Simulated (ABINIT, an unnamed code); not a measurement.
ZnGa2S4 (P-42m), treated twice.

```xyz
7
Lattice="5.1945 0.0000 0.0000 0.0000 5.1945 0.0000 0.0000 0.0000 5.3687" Properties=species:S:1:pos:R:3 pbc="T T T"
Zn    0.0000    0.0000    0.0000
Ga    0.0000    2.5973    2.6843
Ga    2.5973    0.0000    2.6843
S     3.8319    3.8319    1.3140
S     1.3627    1.3627    1.3140
S     1.3627    3.8319    4.0547
S     3.8319    1.3627    4.0547
```

The cell and positions are those that the Materials Project relaxed with its own functionals (PBE, PBE+U or r2SCAN), kept fixed.

The first (ABINIT, G0W0 on LDA, norm-conserving files, 2×2×2 mesh, 177 bands, screening to 141.5 eV, Godby-Needs plasmon pole) moved the gap on the mesh from 1.82 eV to 3.25 eV.

**Question.** What gap does the second give (ABINIT, G0W0 on LDA, norm-conserving files, 2×2×2 mesh, 177 bands, screening to 141.5 eV, Hybertsen-Louie plasmon pole)?

3.29 eV, that is +0.05 eV from the first. These two treatments agree here; that need not hold for other pole counts or grids.

In the G0W0 run levels were corrected at 1 k point alone, so a gap called «on the mesh» is the least over those, and an edge elsewhere would be missed.

The 2×2×2 mesh is coarse for this cell, which bears on the long-range parts of exchange and screening.

Wall times in the study that this comes from, which may hold more runs than are used here (ABINIT, LDA, ZnGa2S4, 7 atoms, cutoff 45 Ha), all on 4 MPI ranks of Arm Neoverse V2, shared host:

| run | k-mesh | bands | screening cutoff | frequencies | runs | wall time |
| --- | --- | --- | --- | --- | --- | --- |
| SCF | 4×4×4 | – | – | – | 1 | 3.4 min |
| states at fixed density | 2×2×2 | 407 | – | – | 1 | 11 min |
| screening | 2×2×2 | 177 | 5.2 Ha | plasmon pole | 1 | 2.9 min |
| G0W0 self-energy | 2×2×2 | 177 | 5.2 Ha | plasmon pole | 2 | 16 to 17 s each |

Each time is that of one step. Some steps read the files of earlier runs, which need not all be listed here.

[Paths, hosts, dates, memory and timing lines, banners, echoed tables and standing remarks are left out of the program output.]

[Logs are printed without paths, hosts, clocks, repeated set-up lines and the standing remarks that a program may print on its own settings, such as how far it seeks lower states.]

[Runs of the session that timed out or met a known fault of the program may be left out.]

[Hosts, paths, dates, database ids (printed as entryN), source tags and the programs' standing remarks are cut or masked in the printed files.]

[G0W0 gaps are taken among the corrected bands and points alone; a level outside them can change the order at an edge.]

[Where the unnamed code stands beside ABINIT at settings called matched, ABINIT's density can come from a denser mesh and the files from another edition; pairs whose starting gaps differed by over 0.03 eV were left out, so agreement reads better than it is.]
